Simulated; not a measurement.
Consider GdPd, space group Cmcm.

The structure is orthorhombic, space group Cmcm (No. 63). Conventional cell: a = 3.736 Å, b = 10.550 Å, c = 4.548 Å, α = 90.00°, β = 90.00°, γ = 90.00°. Gd has 7 Pd at 2.90 to 3.02 Å nearest. Nearest to Pd lie 2 Pd at 2.90 Å and 7 Gd at 2.90 to 3.02 Å. Farther neighbours are not listed.

```xyz
4
Lattice="1.8680 -5.2750 0.0000 1.8680 5.2750 0.0000 0.0000 0.0000 4.5480" Properties=species:S:1:pos:R:3 pbc="T T T"
Gd    1.8680   -3.7980    1.1370
Gd    1.8680    3.7980    3.4110
Pd    1.8680   -0.8968    1.1370
Pd    1.8680    0.8967    3.4110
```

Level of theory: PBEsol with U = 6 eV on Gd f; plane-wave spin-polarised DFT, collinear, default PAW files, self-consistent single point. Settings: cutoff 420 eV, 10×10×8 k-mesh, Fermi-Dirac occupations, smearing width 0.15 eV, search for lower states off, initial order ferro ++, supercell matrix ([1, 0, 0], [0, 1, 0], [0, 0, 1]), start orbitals atoms, starting moments 7 7 0 0 μB. The run is spin-polarised. Functional: PBEsol with U = 6 eV on Gd f. The cell is a database entry; whether it is the phase that this substance takes at low temperature was not checked, so the results belong to this structure alone. The program's own search for lower states was off in the run that this rests on. The 4f shell is half filled, so it carries no orbital moment to first order.

Q: What does the calculation give for the site moment?

By Hund's rule a half-filled 4f shell holds seven parallel spins, so Gd carries about 7 μB. The site moments add up to 14.12 μB, near the cell's 14.62 μB; the rest lies between the atoms. Symmetry leaves 2 kinds of site among the 4 atoms, and equivalent atoms carry values of equal size. Of the site moment by atom, the largest in size is 7.09 μB, on Gd1.

Site moment by atom:

| atom | site moment (μB) |
| --- | --- |
| Gd1 | 7.09 |
| Gd2 | 7.09 |
| Pd3 | -0.03 |
| Pd4 | -0.03 |

Measured cost: 3.2 min on 2 threads of Arm Neoverse N1, shared host (SCF, PBEsol+U, spin-polarised, GdPd, 4 atoms, k-mesh 10×10×8, cutoff 420 eV).

[Logs and program files are shortened in this print: banners, set-up blocks, solver, clock and traceback lines can be left out without a mark of their own.]

[Logs are printed without paths, hosts, clocks, repeated set-up lines and the standing remarks that a program may print on its own settings, such as how far it seeks lower states.]

[Hosts, paths, dates, database ids (printed as entryN), source tags and the programs' standing remarks are cut or masked in the printed files.]

[Where a cell is said to come from a database of computed structures, the database is the Materials Project.]
